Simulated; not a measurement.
# Simulated XPS, UPS and emission spectra of H6C2SO, part 2 of 3

Wanted: projected DOS of H6C2SO, weighted into photoemission and X-ray emission spectra, at several levels of theory.

DFT, r2SCAN, plane-wave PAW, default files, scalar-relativistic (the session's first sound run).

So far: The starting structure; The base run.

## 2. The base run (continued)

The intensity has structure finer than the step of the table below, so its rows give means over 1 eV, whole bins alone (the curve runs from -22.8 to 1.45 eV). Peaks (eV: height): S K-beta -15.0: 20.7, -6.0: 99.9, -0.2: 55.6; S K-beta, E along x -21.3: 32.7, -15.0: 45.8, -6.0: 55.6; S K-beta, E along y -12.9: 50.1, -5.9: 145; S K-beta, E along z -6.1: 101, -3.4: 158, -0.2: 149; S L2,3 -21.3: 55.4, -15.0: 48.6, -9.8: 99.8, -0.2: 31.8.

Shapes are the site's partial DOS without matrix elements, which overweights lines from ligand s bands. Intensity against emission energy less the core level's binding energy, zero at the valence-band maximum; means over each step; 7 of 13 lines; values in % of the unpolarised maximum:

| emission energy less the core level's binding energy (eV) | S K-beta | S K-beta, E along x | S K-beta, E along y | S K-beta, E along z | S L2,3 | O K | O K, E along x |
| --- | --- | --- | --- | --- | --- | --- | --- |
| -22 | 8.85 | 23.3 | 0.757 | 2.50 | 33.8 | 2.86 | 8.14 |
| -21 | 10.8 | 28.5 | 0.918 | 3.04 | 44.8 | 3.71 | 10.6 |
| -20 | 5.12 | 12.8 | 0.894 | 1.68 | 13.8 | 1.26 | 3.50 |
| -19 | 2.81 | 6.21 | 1.04 | 1.20 | 5.08 | 0.484 | 1.25 |
| -18 | 2.67 | 5.31 | 1.36 | 1.33 | 3.57 | 0.306 | 0.714 |
| -17 | 4.12 | 8.26 | 1.98 | 2.11 | 4.86 | 0.267 | 0.572 |
| -16 | 10.6 | 23.2 | 3.37 | 5.24 | 17.8 | 0.353 | 0.774 |
| -15 | 19.4 | 41.9 | 6.98 | 9.21 | 42.3 | 0.534 | 1.21 |
| -14 | 15.4 | 19.9 | 20.9 | 5.27 | 14.4 | 0.472 | 0.803 |
| -13 | 18.9 | 7.64 | 45.6 | 3.54 | 5.20 | 0.679 | 0.852 |
| -12 | 10.4 | 4.47 | 23.3 | 3.39 | 5.03 | 0.728 | 1.29 |
| -11 | 6.27 | 4.63 | 8.56 | 5.61 | 18.6 | 1.90 | 4.46 |
| -10 | 8.70 | 7.83 | 6.56 | 11.7 | 82.3 | 6.50 | 16.6 |
| -9 | 8.36 | 6.57 | 7.65 | 10.9 | 35.5 | 3.68 | 8.57 |
| -8 | 13.3 | 8.41 | 14.8 | 16.7 | 5.44 | 2.83 | 4.59 |
| -7 | 48.5 | 28.9 | 57.1 | 59.6 | 3.24 | 14.3 | 21.3 |
| -6 | 93.5 | 53.7 | 132 | 94.6 | 3.33 | 34.1 | 48.7 |
| -5 | 70.3 | 52.2 | 84.6 | 74.2 | 2.87 | 41.1 | 65.7 |
| -4 | 73.2 | 33.2 | 73.0 | 113 | 8.03 | 47.7 | 64.1 |
| -3 | 53.6 | 13.3 | 30.1 | 117 | 10.3 | 35.3 | 45.7 |
| -2 | 17.7 | 4.88 | 12.3 | 35.8 | 1.52 | 47.2 | 6.42 |
| -1 | 29.7 | 5.09 | 11.2 | 72.8 | 9.70 | 78.8 | 3.84 |
| 0 | 45.5 | 6.09 | 9.02 | 121 | 23.1 | 54.5 | 2.58 |

Sums over each group's atoms; left-over states aren't shared out by site. Site centres, by row:

| group | element | shell | occupied states | centre of occupied part (eV) | centre up to the window's top (eV) |
| --- | --- | --- | --- | --- | --- |
| S | S | 3s | 5.945 | -13.12 | -8.876 |
| S | S | 3p | 13.23 | -6.604 | -1.387 |
| O | O | 2s | 7.206 | -17.09 | -15.51 |
| O | O | 2p | 20.05 | -3.509 | -2.338 |
| C | C | 2s | 8.872 | -12.84 | -7.146 |
| C | C | 2p | 27.91 | -5.332 | -1.67 |
| H | H | 1s | 18.91 | -7.426 | -0.5896 |

Window up to 10.7 eV. Shell moments, by row:

| element | shell | occupied states an atom | centre of occupied part (eV) | rms width of occupied part (eV) | centre up to the window's top (eV) | rms width up to the window's top (eV) |
| --- | --- | --- | --- | --- | --- | --- |
| C | 2s | 1.109 | -12.84 | 2.969 | -7.146 | 9.525 |
| C | 2p | 3.489 | -5.332 | 2.562 | -1.67 | 6.362 |
| H | 1s | 0.7881 | -7.426 | 4.011 | -0.5896 | 8.482 |
| O | 2s | 1.802 | -17.09 | 6.053 | -15.51 | 8.273 |
| O | 2p | 5.012 | -3.509 | 3.818 | -2.338 | 4.912 |
| S | 3s | 1.486 | -13.12 | 6.527 | -8.876 | 10.17 |
| S | 3p | 3.308 | -6.604 | 5.361 | -1.387 | 7.673 |

Electrostatic potential energy in the ac plane at fractional y = 0.153, with atoms of S and O and C and H within 0.2 Å of it. With pseudopotentials it is smooth inside the atoms' cores, unlike the true potential.

Ten even steps from '0' (-38 eV) to '9' (6 eV), each cell a mean:
```
99999999998899
99999999988899
99999999745899
99999999753699
99999999974799
99999999999999
99999999999999
99888899999999
99842476899999
99600131799999
99721478999999
99767899999999
99889999999999
99999999999999
99999999999999
99999999999999
99999999999999
86457999999999
51102799999855
10102799999300
53126899999411
98788999999989
99999999999999
99999999999999
```
Columns run along a (5.2 Å; values clipped at the 3rd and 97th percentile), rows up along c (11.3 Å). Atoms in or near the plane, at fractional coordinates: S at (0.18, 0.19), O at (0.90, 0.17), C at (0.29, 0.59), H at (0.50, 0.60).

Valence density in the ac plane at fractional y = 0.153, with atoms of S and O and C and H within 0.2 Å of it. It is the smooth field of the valence electrons, not physical close to the nuclei.

Ten steps, logarithmic in the rise over the least value, from '0' (0.0 e/Å³) to '9' (6.0 e/Å³), each cell a mean:
```
00010001134320
00000012345421
00000123566531
00000123567631
00000112356520
01111001123210
11222100000000
12344322100011
12466655310001
13577776310000
13576654200000
12565321000000
01343100000000
00110000000000
00000000000000
00111000000000
12333100000011
34665310001233
66565410013577
76455310014899
65565321014798
33443211012455
11222110001121
00111100012210
```
Columns run along a (5.2 Å), rows up along c (11.3 Å). Atoms in or near the plane, at fractional coordinates: S at (0.18, 0.19), O at (0.90, 0.17), C at (0.29, 0.59), H at (0.50, 0.60).

ELF in the ac plane at fractional y = 0.153, with atoms of S and O and C and H within 0.2 Å of it. It is the smooth field of the valence electrons, not physical close to the nuclei.

Ten even steps from '_' (0.02 × 1e-1) to '@' (9.97 × 1e-1), each cell a mean:
```
____....________--##@@@@**..
____________::====**%%##++..
__________--####++++####==..
__________--**##**%%@@@@##..
____________::--**@@@@@@++__
____::::..______::++**==____
__..::::..__________________
__..::------====::______....
__::++**++**@@@@%%::____..__
__--++==..**@@@@@@==________
__==####++**%%@@%%::________
::##@@@@%%++====::__________
::%%@@@@%%==..______________
__::++++--__________________
____________________________
__..==++++::________________
..++@@@@@@%%::______________
--**@@@@@@%%--______..--==--
**++==**##++..____..++%%%%##
##++__::==::______..**%%**++
##++==**++::______..**%%####
--::--==::..________--####**
____......____________..::..
____..::..________--==--..__
```
Columns run along a (5.2 Å), rows up along c (11.3 Å). Atoms in or near the plane, at fractional coordinates: S at (0.18, 0.19), O at (0.90, 0.17), C at (0.29, 0.59), H at (0.50, 0.60).

The spectra weight each projected shell by its atomic cross section (Dirac–Hartree–Slater) and angular factor, for linear light with the analyser at 0° from the polarisation. Broadening, on top of any smearing of the DOS itself: a Gaussian of 0.45 eV and a Lorentzian of 0.2 eV plus 0.05 times the binding energy (full widths), Fermi edge at 300 K. Curves are cut 10 eV under the photon energy, above any shell that the free atom's threshold puts out of reach, or at the lower edge of the window: 8.8 eV at 21.2 eV, 22.9 eV at 100 eV, 22.9 eV at 1486.7 eV, 22.9 eV at 5950 eV and 22.9 eV at 8047.8 eV. Dipole terms alone, which is rough above 3 keV; no background, satellites or final-state effects.

How the area divides among the shells (%):

| shell | 21.2 eV | 100 eV | 1486.7 eV | 5950 eV | 8047.8 eV |
| --- | --- | --- | --- | --- | --- |
| C 2s | 0.2 | 12.8 | 15.1 | 11.4 | 10.7 |
| C 2p | 45.3 | 14.4 | 0.7 | 0.1 | 0.1 |
| H 1s | 20.2 | 2.9 | 0.3 | 0.1 | 0.1 |
| O 2s | 0.0 | 14.8 | 35.9 | 32.9 | 31.6 |
| O 2p | 25.6 | 38.4 | 3.5 | 0.6 | 0.4 |
| S 3s | 0.0 | 5.5 | 31.5 | 50.6 | 53.9 |
| S 3p | 8.8 | 11.2 | 13.0 | 4.3 | 3.2 |

Cross sections used, in Mb an electron:

| shell | 21.2 eV | 100 eV | 1486.7 eV | 5950 eV | 8047.8 eV |
| --- | --- | --- | --- | --- | --- |
| C 2s | 0.58 | 0.18 | 3.1e-4 | 5.1e-6 | 2.0e-6 |
| C 2p | 2.7 | 0.079 | 9.8e-6 | 4.0e-8 | 1.2e-8 |
| H 1s | 1.9 | 0.019 | 3.0e-6 | 2.7e-8 | 9.6e-9 |
| O 2s | - | 0.26 | 9.4e-4 | 1.8e-5 | 7.3e-6 |
| O 2p | 2.7 | 0.29 | 6.3e-5 | 3.1e-7 | 9.4e-8 |
| S 3s | - | 0.12 | 9.8e-4 | 3.4e-5 | 1.5e-5 |
| S 3p | 1.1 | 0.13 | 2.5e-4 | 2.5e-6 | 8.4e-7 |

At this level the gap is 4.69 eV on the path.

## 3. With PBEsol

This step: DFT, PBEsol, plane-wave PAW, default files, scalar-relativistic.

The run is repeated with PBEsol on the same cell, to see how much the levels hang on the functional.

input.yaml reads:

```yaml
crystal:
  lattice:
    - [5.239, 0.0, 0.0]
    - [0.0, 6.7581, 0.0]
    - [-0.9440546287, 0.0, 11.2299886473]
  atoms:
    - { symbol: S, position: [0.1799, 0.3466, 0.6936] }
    - { symbol: S, position: [0.8201, 0.8466, 0.8064] }
    - { symbol: S, position: [0.8201, 0.6534, 0.3064] }
    - { symbol: S, position: [0.1799, 0.1534, 0.1936] }
    - { symbol: O, position: [0.8964, 0.3669, 0.66757] }
    - { symbol: O, position: [0.1036, 0.8669, 0.83243] }
    - { symbol: O, position: [0.1036, 0.6331, 0.33243] }
    - { symbol: O, position: [0.8964, 0.1331, 0.16757] }
    - { symbol: C, position: [0.2937, 0.17095, 0.59175] }
    - { symbol: C, position: [0.7063, 0.67095, 0.90825] }
    - { symbol: C, position: [0.7063, 0.82905, 0.40825] }
    - { symbol: C, position: [0.2937, 0.32905, 0.09175] }
    - { symbol: C, position: [0.3174, 0.56637, 0.62695] }
    - { symbol: C, position: [0.6826, 0.06637, 0.87305] }
    - { symbol: C, position: [0.6826, 0.43363, 0.37305] }
    - { symbol: C, position: [0.3174, 0.93363, 0.12695] }
    - { symbol: H, position: [0.4992, 0.17417, 0.59989] }
    - { symbol: H, position: [0.5008, 0.67417, 0.90011] }
    - { symbol: H, position: [0.5008, 0.82583, 0.40011] }
    - { symbol: H, position: [0.4992, 0.32583, 0.09989] }
    - { symbol: H, position: [0.2175, 0.03024, 0.62154] }
    - { symbol: H, position: [0.7825, 0.53024, 0.87846] }
    - { symbol: H, position: [0.7825, 0.96976, 0.37846] }
    - { symbol: H, position: [0.2175, 0.46976, 0.12154] }
    - { symbol: H, position: [0.2133, 0.20745, 0.50228] }
    - { symbol: H, position: [0.7867, 0.70745, 0.99772] }
    - { symbol: H, position: [0.7867, 0.79255, 0.49772] }
    - { symbol: H, position: [0.2133, 0.29255, 0.00228] }
    - { symbol: H, position: [0.5219, 0.54672, 0.63624] }
    - { symbol: H, position: [0.4781, 0.04672, 0.86376] }
    - { symbol: H, position: [0.4781, 0.45328, 0.36376] }
    - { symbol: H, position: [0.5219, 0.95328, 0.13624] }
    - { symbol: H, position: [0.2558, 0.68948, 0.67796] }
    - { symbol: H, position: [0.7442, 0.18948, 0.82204] }
    - { symbol: H, position: [0.7442, 0.31052, 0.32204] }
    - { symbol: H, position: [0.2558, 0.81052, 0.17796] }
    - { symbol: H, position: [0.2376, 0.57372, 0.53554] }
    - { symbol: H, position: [0.7624, 0.07372, 0.96446] }
    - { symbol: H, position: [0.7624, 0.42628, 0.46446] }
    - { symbol: H, position: [0.2376, 0.92628, 0.03554] }
kpoints:
  mp_grid: { grid: [4, 4, 2] }
  band_path:
    path:
      - [0.0, 0.0, 0.0]
      - [0.0, 0.5, 0.0]
      - [0.0, 0.5, 0.5]
      - [0.0, 0.0, 0.5]
      - [0.0, 0.0, 0.0]
      - [-0.5, 0.0, 0.5]
      - [-0.5, 0.5, 0.5]
      - [0.0, 0.5, 0.0]
      - [-0.5, 0.5, 0.0]
      - [-0.5, 0.0, 0.0]
    npoints: 6
scf:
  occupations: { method: fermi_dirac, width: 0.02 }
  n_extra_bands: 40
hamiltonian:
  xc: pbesol
  pseudopotentials: { kind: paw }
output:
  forces: true
  stress: true
  dos:
    projected:
      site_lists:
        S: [0, 1, 2, 3]
        O: [4, 5, 6, 7]
        C: [8, 9, 10, 11, 12, 13, 14, 15]
        H: [16, 17, 18, 19, 20, 21, 22, 23, 24, 25, 26, 27, 28, 29, 30, 31, 32, 33, 34, 35, 36, 37, 38, 39]
    de: 0.05
    e_range: [-28, 12]
    nscf_kmesh: { grid: [8, 6, 4] }
  fatbands: true
```

The run is started by

```sh
dft run input.yaml --threads 4 --pin off --max-ram 12288MiB --backend cpu --events-out ev --progress --plain --runs-dir out
```

Numbers of over 12 decimals in the logs are rounded to 6 here.

What it wrote:

```text
[...]
Crystal: 40 atoms, lattice volume = 397.605 Å³
Basis set: ecut = 420 eV, 7761 PW (Γ), exchange–correlation on 72×96×160 points (8 copies of the dense FFT grid, shifted against one another)
Bands: 92, of which v1, the nominal top of the filled ones, is band 52 counted from 1 (51 counted from 0)
Symmetry: 4 space group operations
[...]
k-points: 18 of 32
[...]
SCF iter   1: F=—  HF=-8132.627070 eV  |F-HF|=—  |Δ(HF+E_count)|=         —  Δρ=6.34e-3  dr2=1.75e-1  ethr=1.77e-3  ⟨swp⟩=6.0  Hψ=7946  notcnv=0  defer=236
[...]
SCF iter   8: F=-8132.586657 eV  HF=-8132.586657 eV  |F-HF|=7.98e-8  |Δ(HF+E_count)|=   9.14e-7  Δρ=2.98e-6  dr2=3.96e-8  ethr=9.62e-11  ⟨swp⟩=13.6  Hψ=10356  notcnv=0
SCF 1 converged in 8 iterations: F = -8132.586657 eV  dr2 = 3.96e-8
[...]
NSCF: frozen V_eff on 55 k-points
[...]
SCF converged after 8 iterations
Free energy (F): -8132.586657 eV
[...]
Internal energy: -8132.586657 eV  (E = F + TS)
E sigma→0 (E₀):  -8132.586657 eV
Fermi energy:    2.773087 eV
[...]
--- Forces (eV/Å), atoms counted from 1 ---
  atom   1  S      1.12522044     0.97681048     0.00273000
  atom   2  S     -1.12522044     0.97681048    -0.00273000
  atom   3  S     -1.12522044    -0.97681048    -0.00273000
  atom   4  S      1.12522044    -0.97681048     0.00273000
  atom   5  O     -0.91188160    -0.13240787    -0.17858043
  atom   6  O      0.91188160    -0.13240787     0.17858043
  atom   7  O      0.91188160     0.13240787     0.17858043
  atom   8  O     -0.91188160     0.13240787    -0.17858043
  atom   9  C     -1.10812764    -0.08065470     0.28397864
  atom  10  C      1.10812764    -0.08065470    -0.28397864
  atom  11  C      1.10812764     0.08065470    -0.28397864
  atom  12  C     -1.10812764     0.08065470     0.28397864
  atom  13  C     -0.71577274    -1.23288386     0.56310578
  atom  14  C      0.71577274    -1.23288386    -0.56310578
  atom  15  C      0.71577274     1.23288386    -0.56310578
  atom  16  C     -0.71577274     1.23288386     0.56310578
  atom  17  H      0.94856542    -0.01661256     0.09510556
  atom  18  H     -0.94856542    -0.01661256    -0.09510556
  atom  19  H     -0.94856542     0.01661256    -0.09510556
  atom  20  H      0.94856542     0.01661256     0.09510556
  atom  21  H      0.12202971    -0.29918963    -0.06432568
  atom  22  H     -0.12202971    -0.29918963     0.06432568
  atom  23  H     -0.12202971     0.29918963     0.06432568
  atom  24  H      0.12202971     0.29918963    -0.06432568
  atom  25  H     -0.04534994     0.08445199    -0.42411863
  atom  26  H      0.04534994     0.08445199     0.42411863
  atom  27  H      0.04534994    -0.08445199     0.42411863
  atom  28  H     -0.04534994    -0.08445199    -0.42411863
  atom  29  H      0.87277211     0.01844365     0.01574256
  atom  30  H     -0.87277211     0.01844365    -0.01574256
  atom  31  H     -0.87277211    -0.01844365    -0.01574256
  atom  32  H      0.87277211    -0.01844365     0.01574256
  atom  33  H     -0.18529286     0.66844783     0.51564139
  atom  34  H      0.18529286     0.66844783    -0.51564139
  atom  35  H      0.18529286    -0.66844783    -0.51564139
  atom  36  H     -0.18529286    -0.66844783     0.51564139
  atom  37  H     -0.11761163     0.03246677    -0.76595365
  atom  38  H      0.11761163     0.03246677     0.76595365
  atom  39  H      0.11761163    -0.03246677     0.76595365
  atom  40  H     -0.11761163    -0.03246677    -0.76595365
  max |Σ_I F_I| component: 2.22e-16 eV/Å
--- Stress (GPa, compression-positive) ---
        5.208367       0.000000       1.248699
        0.000000       1.056260      -0.000000
        1.248698      -0.000000       2.441927
  P = ⅓ Tr σ = 2.9022 GPa (29.022 kbar)
--- Band table (eV; the first three rows and the last of 18) ---
  k-point 0: bands = [... 48 lower, 0.0047, 0.3337, 0.6054, 0.6723, 4.8357, 5.3843, 5.4786, 5.7638, ... 36 higher]
  k-point 1: bands = [... 48 lower, 0.1450, 0.1450, 0.6570, 0.6570, 5.0576, 5.0576, 5.8371, 5.8371, ... 36 higher]
  k-point 2: bands = [... 48 lower, 0.0850, 0.3111, 0.6086, 0.6579, 5.0351, 5.3190, 5.3676, 5.8205, ... 36 higher]
  k-point 17: bands = [... 48 lower, 0.2689, 0.2689, 0.5918, 0.5918, 5.5053, 5.5053, 5.6667, 5.6667, ... 36 higher]
```

Wall time 66 s (4 threads of Intel Xeon Platinum 8259CL at 2.50GHz (Skylake/Cascade Lake), shared host); peak memory 1.8 GiB.

This step gave:

```yaml
free_energy: -8132.5867 eV
fermi_energy: 2.773 eV
pressure: 2.902 GPa
gap_on_the_k_mesh: 4.163 eV
share_of_occupied_states_in_no_projected_shell: 0.0147 of the occupied states in the window
gap_on_the_path: 4.163 eV
least_direct_gap_on_the_path: 4.163 eV
```

The electronic bands at the labelled points (eV, zero at the valence-band maximum; v1 is the highest filled band, c1 the lowest empty one):

| point | v4 | v3 | v2 | v1 | c1 | c2 | c3 | c4 |
| --- | --- | --- | --- | --- | --- | --- | --- | --- |
| Γ | -0.67 | -0.34 | -0.07 | 0.00 | 4.16 | 4.71 | 4.81 | 5.09 |
| halfway | -0.59 | -0.36 | -0.06 | -0.01 | 4.36 | 4.65 | 4.70 | 5.15 |
| Z | -0.45 | -0.45 | -0.05 | -0.05 | 4.55 | 4.55 | 4.83 | 4.83 |
| halfway | -0.45 | -0.45 | -0.05 | -0.05 | 4.58 | 4.58 | 4.83 | 4.83 |
| D | -0.45 | -0.45 | -0.05 | -0.05 | 4.62 | 4.62 | 4.83 | 4.83 |
| halfway | -0.49 | -0.49 | -0.03 | -0.03 | 4.49 | 4.49 | 5.04 | 5.04 |
| B | -0.53 | -0.53 | -0.01 | -0.01 | 4.38 | 4.38 | 5.17 | 5.17 |
| halfway | -0.63 | -0.40 | -0.04 | 0.00 | 4.22 | 4.58 | 4.91 | 5.22 |
| Γ | -0.67 | -0.34 | -0.07 | 0.00 | 4.16 | 4.71 | 4.81 | 5.09 |
| halfway | -0.59 | -0.31 | -0.10 | -0.05 | 4.52 | 4.66 | 4.92 | 5.03 |
| A | -0.41 | -0.41 | -0.12 | -0.12 | 4.76 | 4.76 | 4.99 | 4.99 |
| halfway | -0.41 | -0.41 | -0.10 | -0.10 | 4.83 | 4.83 | 4.99 | 4.99 |
| E | -0.40 | -0.40 | -0.08 | -0.08 | 4.83 | 4.83 | 4.99 | 4.99 |
| halfway | -0.43 | -0.43 | -0.06 | -0.06 | 4.67 | 4.67 | 4.98 | 4.98 |
| Z | -0.45 | -0.45 | -0.05 | -0.05 | 4.55 | 4.55 | 4.83 | 4.83 |
| halfway | -0.42 | -0.42 | -0.06 | -0.06 | 4.65 | 4.65 | 4.96 | 4.96 |
| C2 | -0.39 | -0.39 | -0.09 | -0.09 | 4.79 | 4.79 | 5.06 | 5.06 |
| halfway | -0.40 | -0.38 | -0.16 | -0.06 | 4.76 | 4.86 | 4.95 | 4.96 |
| Y2 | -0.41 | -0.37 | -0.21 | -0.06 | 4.70 | 4.81 | 4.86 | 4.95 |

Of the projections kept (S s, S p, O s, O p, C s, C p, H s, not projected), the largest for each band there; the rest of the weight can lie on other orbitals:

| point | v4 | v3 | v2 | v1 | c1 | c2 | c3 | c4 |
| --- | --- | --- | --- | --- | --- | --- | --- | --- |
| Γ | O p 0.55 | O p 0.52 | O p 0.47 | O p 0.52 | S p 0.41 | S p 0.40 | not projected 0.24 | S p 0.41 |
| Z | O p 0.54 | O p 0.54 | O p 0.49 | O p 0.49 | S p 0.35 | S p 0.35 | S p 0.40 | S p 0.40 |
| D | O p 0.54 | O p 0.54 | O p 0.50 | O p 0.50 | S p 0.38 | S p 0.38 | S p 0.37 | S p 0.37 |
| B | O p 0.53 | O p 0.53 | O p 0.50 | O p 0.50 | S p 0.41 | S p 0.41 | not projected 0.25 | not projected 0.25 |
| Γ | O p 0.55 | O p 0.52 | O p 0.47 | O p 0.52 | S p 0.41 | S p 0.40 | not projected 0.24 | S p 0.41 |
| A | O p 0.50 | O p 0.50 | O p 0.51 | O p 0.51 | S p 0.32 | S p 0.32 | S p 0.41 | S p 0.41 |

Side by side:

| quantity | this run | base run | difference |
| --- | --- | --- | --- |
| gap on the path (eV) | 4.1634 | 4.689 | -0.526 |
| least direct gap on the path (eV) | 4.1634 | 4.689 | -0.526 |
| gap on the k-mesh (eV) | 4.1634 | 4.6890 | -0.526 |

One result that differs is the gap on the path, 4.16 eV against 4.69 eV.

At this level the gap is 4.16 eV on the path.

(Part 2 of 3 ends here.)

[Logs are printed without paths, hosts, clocks, repeated set-up lines and the standing remarks that a program may print on its own settings, such as how far it seeks lower states.]

[Hosts, paths, dates, database ids (printed as entryN), source tags and the programs' standing remarks are cut or masked in the printed files.]

[Maps of the electrostatic potential energy from the program leave out the sawtooth potential of an applied field or a dipole correction, so their vacuum need not be flat; work functions include it.]

[Peak lists hold at most the 14 tallest peaks of each spectrum; further lines can be left out.]
